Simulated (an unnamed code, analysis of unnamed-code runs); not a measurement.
# SiO2 (P3_221): H_O, q = +1, part 2 of 2

How does the lattice of SiO2 (P3_221) respond to H_O at charge +1, and which states lie at the filling edge? The model is a cell of 72 host atoms with 1 O taken out and 1 H put in.

unnamed code; plane-wave PAW DFT, PBE; relaxation and single points of a defect supercell at fixed charge in a uniform background.

So far: The structure; Geometry, PBE.

### Step 3. Levels and charges at this geometry

Level of this step: plane-wave PAW DFT, PBE; single point of a charged defect supercell on the structure relaxed with PBE; PAW set soft_1 (unnamed code).

This run also reports how far each state near the gap is spread.

qp1.point/input.yaml

```yaml
crystal:
  checkpoint: "../qp1.relax_smeared.run"
  host: checkpoint
total_charge: 1
basis:
  ecutwfc: 420
  xc_grid: 2
hamiltonian:
  xc: pbe
  pseudopotentials: { kind: paw, paw: { folder: soft_1 } }
kpoints:
  mp_grid: { grid: [1, 1, 1] }
scf:
  occupations: { method: fermi_dirac, width: 0.01 }
  max_iter: 100
output:
  forces: true
  eigenvalues: true
  charged_corrections:
    epsilon: [2.49, 2.49, 2.52]
    static_epsilon: [4.63, 4.63, 4.85]
    defect_position: [0.292779, 0.42071, 0.436092]
  eigenstates: { localisation: true }
  populations: true
  band_densities: [{ bands: [v1, v1] }, { bands: [c1, c1] }]
  write_density: true
  write_potential: true
  volumetric_format: npy
checkpoint:
  read: "../qp1.relax_smeared.run"
  write: "../qp1.point.run"
  compress: false
  write_wavefunctions: false
  write_every: 100000
```

Run with:

```bash
dft run input.yaml --threads 4 --pin off --max-ram 7536MiB --backend cpu --events-out ev --progress --plain --runs-dir out
```

Numbers of over 12 decimals in the logs are rounded to 6 here.

The program printed:

```text
[...]
crystal.checkpoint: the structure is that of <dir>, a `relax` run, at its step 9: its result, under pbe at a charge of 1 e; 72 atoms read, 0 with a starting moment; crystal.structure_sha256 for this input is
[...]
Crystal: 72 atoms, lattice volume = 962.197 Å³
Basis set: ecut = 420 eV, 18793 PW (Γ), exchange–correlation on 144×144×150 points (8 copies of the dense FFT grid, shifted against one another)
Bands: 261, of which v1, the nominal top of the filled ones, is band 189 counted from 1 (188 counted from 0)
Symmetry: 1 space group operations
[...]
k-points: 1
[...]
Stability of the state it starts from, as read at its close in the unpolarized treatment: not read negative (Ritz values of 1 − χ₀K, real part plus size of imaginary part, from 1.0 to 1.3, by its mixing steps under no symmetry)
[...]
SCF iter   1: F=—  HF=-42028.301555 eV  |F-HF|=—  |Δ(HF+E_count)|=         —  Δρ=2.02e-6  dr2=3.36e-8  ethr=2.81e-11  ⟨swp⟩=5.0  Hψ=624  notcnv=0
[...]
SCF iter   2: F=-42028.301555 eV  HF=-42028.301555 eV  |F-HF|=4.82e-9  |Δ(HF+E_count)|=  7.20e-10  Δρ=6.96e-7  dr2=5.45e-9  ethr=8.88e-12  ⟨swp⟩=9.0  Hψ=1601  notcnv=0
SCF 1 converged in 2 iterations: F = -42028.301555 eV  dr2 = 5.45e-9
[...]
SCF converged after 2 iterations
Free energy (F): -42028.301555 eV
[...]
Internal energy: -42028.301555 eV  (E = F + TS)
E sigma→0 (E₀):  -42028.301555 eV
Fermi energy:    4.120965 eV
[...]
--- Forces (eV/Å), atoms counted from 1 ---
  atom   1  Si     0.00114796    -0.00083713    -0.00080728
  atom   2  Si     0.00075936    -0.00090154     0.00025486
  [... 1 atom left out ...]
  atom   4  O     -0.00044477     0.00173676     0.00264509
  atom   5  H     -0.00193608     0.00121612    -0.00298955
  [... 1 atom left out ...]
  atom   7  O      0.00114337    -0.00010151    -0.00014261
  [... 3 atoms left out ...]
  atom  11  Si    -0.00344220     0.00259168    -0.00033270
  [... 3 atoms left out ...]
  atom  15  O     -0.00166801     0.00017769    -0.00005713
  [... 1 atom left out ...]
  atom  17  O      0.00072488    -0.00016778     0.00002766
  [... 3 atoms left out ...]
  atom  21  Si     0.00118302     0.00036768     0.00000831
  [... 3 atoms left out ...]
  atom  25  O      0.00127372    -0.00316237    -0.00302594
  [... 1 atom left out ...]
  atom  27  O      0.00085079    -0.00042762     0.00020449
  [... 8 atoms left out ...]
  atom  36  O      0.00071558    -0.00059885     0.00009211
  [... 36 atoms left out ...]
  max |Σ_I F_I| component: 1.42e-5 eV/Å
[...]
F Makov-Payne    = n/a  (the rows are of the electrons' constant alone; dft place-levels tells what screens the charge)
[...]
--- Band table (eV) ---
[...]
--- Löwdin populations: 72 sites ---
  site symbol       q [e]
     0     Si      2.2598
     1     Si      2.2642
  [... 1 atom left out ...]
     3      O      6.7311
     4      H      1.1838
  [... 1 atom left out ...]
     6      O      6.7342
  [... 3 atoms left out ...]
    10     Si      2.3376
  [... 3 atoms left out ...]
    14      O      6.7328
  [... 1 atom left out ...]
    16      O      6.7328
  [... 3 atoms left out ...]
    20     Si      2.3249
  [... 3 atoms left out ...]
    24      O      6.7298
  [... 1 atom left out ...]
    26      O      6.7271
  [... 8 atoms left out ...]
    35      O      6.7558
  [... 36 atoms left out ...]
  spilling = 0.013667 (of n_electrons = 378.000000)
--- Band densities, each state counted as filled ---
  window                                       electrons  max residual (eV)  cut levels
  bands: [v1, v1]                               2.000000             1.4e-9           0
  bands: [c1, c1]                               2.000000             4.6e-5           0
```

Wall time 5.5 s (4 threads of Arm Neoverse V1, shared host); peak memory 1 GiB.

States next to the filling edge at the first k-point, on the run's own zero (eigenstates.tsv). The participation number counts the atoms that a state is spread over, of 72; bands count from 0.

```
spin  band  energy (eV)  occupation  participation  largest share on  share
both   183        1.804        2.00           24.6               O72   0.10
both   184        1.821        2.00           26.6               O26   0.08
both   185        1.857        2.00           21.6               O50   0.11
both   186        1.925        2.00           31.6               O13   0.05
both   187        1.930        2.00           33.1                O8   0.06
both   188        1.950        2.00           26.8               O34   0.08
both   189        6.290        0.00            6.4                H5   0.26
both   190        7.665        0.00           69.2               O24   0.02
both   191        9.071        0.00           16.6                H5   0.20
both   192        9.169        0.00           11.7                H5   0.24
both   193        9.468        0.00           22.3              Si21   0.14
```

Under PBE at the zone centre alone, the highest filled state is spread over 27 of 72 atoms, and the lowest empty one, 4.34 eV above it, is spread over 6 of 72 atoms.

Valence electrons by atom (Löwdin), nearest atoms first, with the excess over far atoms of the same element, which can also hold differences between inequivalent host sites (the log counts sites from 0):

```csv
atom,distance from the centre (Å),electrons,excess
H5,0.19,1.184,-
Si21,1.69,2.325,0.061
Si11,1.72,2.338,0.074
O25,2.43,6.730,-0.022
O15,2.55,6.733,-0.019
O17,2.57,6.733,-0.019
O4,2.61,6.731,-0.020
O27,2.62,6.727,-0.024
```

Smooth density of the highest filled band in the bc plane at fractional x = 0.293, through the centre, with atoms of Si and H and O within 0.45 Å of it.

Values in Å⁻³, 13 rows by 16 columns, each cell a mean:
```
0.01 0.00 0.00 0.00 0.00 0.01 0.09 0.11 0.01 0.00 0.00 0.00 0.00 0.01 0.10 0.13
0.00 0.00 0.00 0.01 0.00 0.01 0.07 0.01 0.00 0.00 0.01 0.02 0.00 0.01 0.07 0.01
0.00 0.00 0.00 0.00 0.00 0.00 0.00 0.00 0.00 0.00 0.00 0.00 0.00 0.00 0.00 0.00
0.00 0.00 0.00 0.00 0.00 0.00 0.00 0.00 0.00 0.01 0.00 0.00 0.00 0.00 0.00 0.00
0.00 0.00 0.00 0.00 0.00 0.00 0.00 0.00 0.00 0.00 0.00 0.00 0.00 0.00 0.00 0.00
0.00 0.00 0.00 0.00 0.00 0.00 0.00 0.00 0.00 0.00 0.00 0.00 0.00 0.00 0.00 0.00
0.00 0.00 0.00 0.00 0.00 0.00 0.00 0.00 0.00 0.00 0.00 0.00 0.00 0.00 0.00 0.00
0.00 0.00 0.00 0.00 0.00 0.00 0.00 0.00 0.00 0.00 0.00 0.00 0.00 0.00 0.01 0.00
0.00 0.00 0.00 0.00 0.00 0.00 0.00 0.00 0.00 0.00 0.00 0.00 0.00 0.00 0.00 0.00
0.00 0.00 0.00 0.00 0.00 0.00 0.00 0.00 0.00 0.00 0.00 0.00 0.00 0.00 0.00 0.00
0.00 0.00 0.00 0.00 0.00 0.00 0.00 0.00 0.00 0.00 0.00 0.00 0.00 0.00 0.00 0.00
0.00 0.00 0.00 0.00 0.00 0.00 0.00 0.00 0.00 0.00 0.00 0.00 0.00 0.00 0.00 0.00
0.00 0.00 0.00 0.00 0.00 0.00 0.01 0.01 0.00 0.00 0.00 0.00 0.00 0.00 0.01 0.01
```
Columns run along b (10.0 Å), rows up along c (11.0 Å). Atoms in or near the plane, at fractional coordinates: Si at (0.26, 0.00), H at (0.41, 0.42), Si at (0.25, 0.50), O at (0.42, 0.94), Si at (0.76, 0.00), O at (0.91, 0.43), Si at (0.76, 0.51), O at (0.92, 0.94).

Smooth density of the lowest empty band in the bc plane at fractional x = 0.293, through the centre, with atoms of Si and H and O within 0.45 Å of it.

Ten steps, logarithmic in the rise over the least value, from '0' (0.00 Å⁻³) to '9' (0.45 Å⁻³), each cell a mean:
```
0000000000000000000000000000
0000000000000000000000000000
0000000000000000000000000000
0000000000000000000000000000
0000000000000000000000000000
0000000000000000000000000000
0000000000000000000000000000
0000000000000000000000000000
0000000000000000000000000000
0000000013321000000000000000
0000000146653100000000000000
0000001479863000000000000000
0000002699962343011000001121
0000112688745776223001003332
0000120455358997412000001110
0000010010268986300000000000
0000000000357752100000000000
0000000000234311100000000000
0000000000010001000000000000
0000000000000000000000000000
0000000000000000000000000000
0000000000000000000000000000
0000000000000000000000000000
0000000000000000000000000000
```
Columns run along b (10.0 Å), rows up along c (11.0 Å). Atoms in or near the plane, at fractional coordinates: Si at (0.26, 0.00), H at (0.41, 0.42), Si at (0.25, 0.50), O at (0.42, 0.94), Si at (0.76, 0.00), O at (0.91, 0.43), Si at (0.76, 0.51), O at (0.92, 0.94).

Electrostatic potential energy in the bc plane at fractional x = 0.293, through the centre, with atoms of Si and H and O within 0.45 Å of it. With pseudopotentials it is smooth inside the atoms' cores, unlike the true potential.

Ten even steps from '_' (-33 eV) to '@' (9 eV), each cell a mean:
```
@@@@@@@@%%##::__....--__..++@@@@@@@@%%##::____..--__..==
##%%%%@@%%%%**====**::____::##%%%%%%%%##**====**::____..
----**%%%%%%%%%%%%%%##--::------++####%%%%%%%%@@##--::==
____::##%%@@@@@@@@@@@@%%##::____..##%%@@@@@@@@@@@@%%##--
....--##@@@@@@@@@@@@@@@@##--____--##@@@@@@@@@@@@@@@@##==
++==**%%@@@@@@@@@@@@@@@@%%##++++##%%@@@@@@@@@@@@@@@@%%##
##==**@@@@@@@@@@@@@@@@@@@@@@%%**%%@@@@@@@@@@@@@@@@@@@@@@
@@%%@@@@@@@@@@@@@@@@@@@@@@@@@@@@@@@@@@@@@@@@@@@@@@@@@@@@
@@@@@@@@@@@@@@@@@@@@@@@@@@@@@@@@@@@@@@@@@@@@@@@@@@@@@@@@
@@@@@@@@@@%%%%####%%@@@@@@@@@@@@@@@@@@%%####**##%%@@@@@@
@@@@@@@@%%##--..::++##@@@@@@@@@@@@@@%%##--....--##@@@@@@
@@@@@@@@%%++__..__..**%%@@@@@@@@@@@@%%++..::::__++%%@@@@
@@@@@@@@%%**..____::****%%@@@@@@@@@@%%**::____::::..::##
%%%%%%%%####**==++**++__==##%%%%%%%%**##**++++**..____--
--==**##**##%%%%%%%%%%++****====**####%%%%%%%%%%==....==
____--##%%@@@@@@@@@@@@%%**::____::##%%@@@@@@@@@@@@%%**::
____--##@@@@@@@@@@@@@@%%##--____::##%%@@@@@@@@@@@@%%**::
====##%%@@@@@@@@@@@@@@@@%%**====**%%@@@@@@@@@@@@@@@@%%**
####%%@@@@@@@@@@@@@@@@@@@@%%####%%@@@@@@@@@@@@@@@@@@@@%%
@@@@@@@@@@@@@@@@@@@@@@@@@@@@@@@@@@@@@@@@@@@@@@@@@@@@@@@@
@@@@@@@@@@@@@@@@@@@@@@@@@@@@@@@@@@@@@@@@@@@@@@@@@@@@@@@@
@@@@@@@@@@@@%%####%%@@@@@@@@@@@@@@@@@@@@%%####%%@@@@@@@@
@@@@@@@@@@##==::::==##@@@@@@@@@@@@@@@@##==::..==##@@@@@@
@@@@@@@@%%**......__**##%%@@@@@@@@@@%%**....::__++##%%@@
```
Columns run along b (10.0 Å; values clipped at the 3rd and 97th percentile), rows up along c (11.0 Å). Atoms in or near the plane, at fractional coordinates: Si at (0.26, 0.00), H at (0.41, 0.42), Si at (0.25, 0.50), O at (0.42, 0.94), Si at (0.76, 0.00), O at (0.91, 0.43), Si at (0.76, 0.51), O at (0.92, 0.94).

From the caveats of place-levels on the PBE run of this state at the zone centre alone, each cut to its opening words:

- charge +1: its only k-point is the zone centre, where a defect's energies can be off by tenths of an eV or more
- charge +1: its displacements don't fall off away from the defect: farther atoms stand 0.03 Å off the host's places

### Step 4. What came out

- charge: +1
- total moment: none, the run has no spin polarisation
- energy gained in the first finished relaxation of this state as set up: 3.65 eV, from the randomly displaced start
- largest displacement from the ideal sites: 0.28 Å
- neighbours of H5: Si 1.66, Si 1.69, O 2.53, O 2.54, O 2.56, O 2.56, O 2.57, O 2.58 Å
- correction by place-levels, image charge and alignment (PBE): 0.33 eV
- move of H5 off its site: 0.20 Å
- highest filled state at the first k-point: spread over 27 of 72 atoms
- lowest empty state at the first k-point: 4.34 eV above it, spread over 6 of 72 atoms

What this shows: At charge +1 the cell relaxes by 3.65 eV from its start (a figure that depends in part on that start) in its first finished relaxation; after the last one (PBE) atoms stand up to 0.28 Å from the ideal sites; at the first k-point the highest filled state is spread over 27 of 72 atoms and the lowest empty one lies 4.34 eV above it. place-levels (PBE) holds charge +1 at 0 μB, and puts (+1/0) at 3.58 eV above the valence top, with a gap of 5.68 eV. The energy fell by 3.649 eV from the randomly displaced start; against the sites as typed, O25 ends farthest off, by 0.28 Å, once the mean shift is taken out. Against a neutral run at the same places, place-levels reads the difference in charge as narrow (1.45 Å where it is widest against the cell, wide from 1.51 Å); the carrier so read can be that of either run. What this leaves open: sampling at the zone centre alone can move energies of charged and open-shell states by tenths of an eV or more in cells of this size; PBE makes the gap too small and tends to spread out bound carriers.

[Logs are printed without paths, hosts, clocks, repeated set-up lines and the standing remarks that a program may print on its own settings, such as how far it seeks lower states.]

[Hosts, paths, dates, database ids (printed as entryN), source tags and the programs' standing remarks are cut or masked in the printed files.]

[A defect's name tells the site on which it was built; relaxed atoms can leave that site.]

[For some hosts the program warned that the k-mesh of the response run may be too coarse for force constants and the static dielectric constant; such warnings are not shown here.]
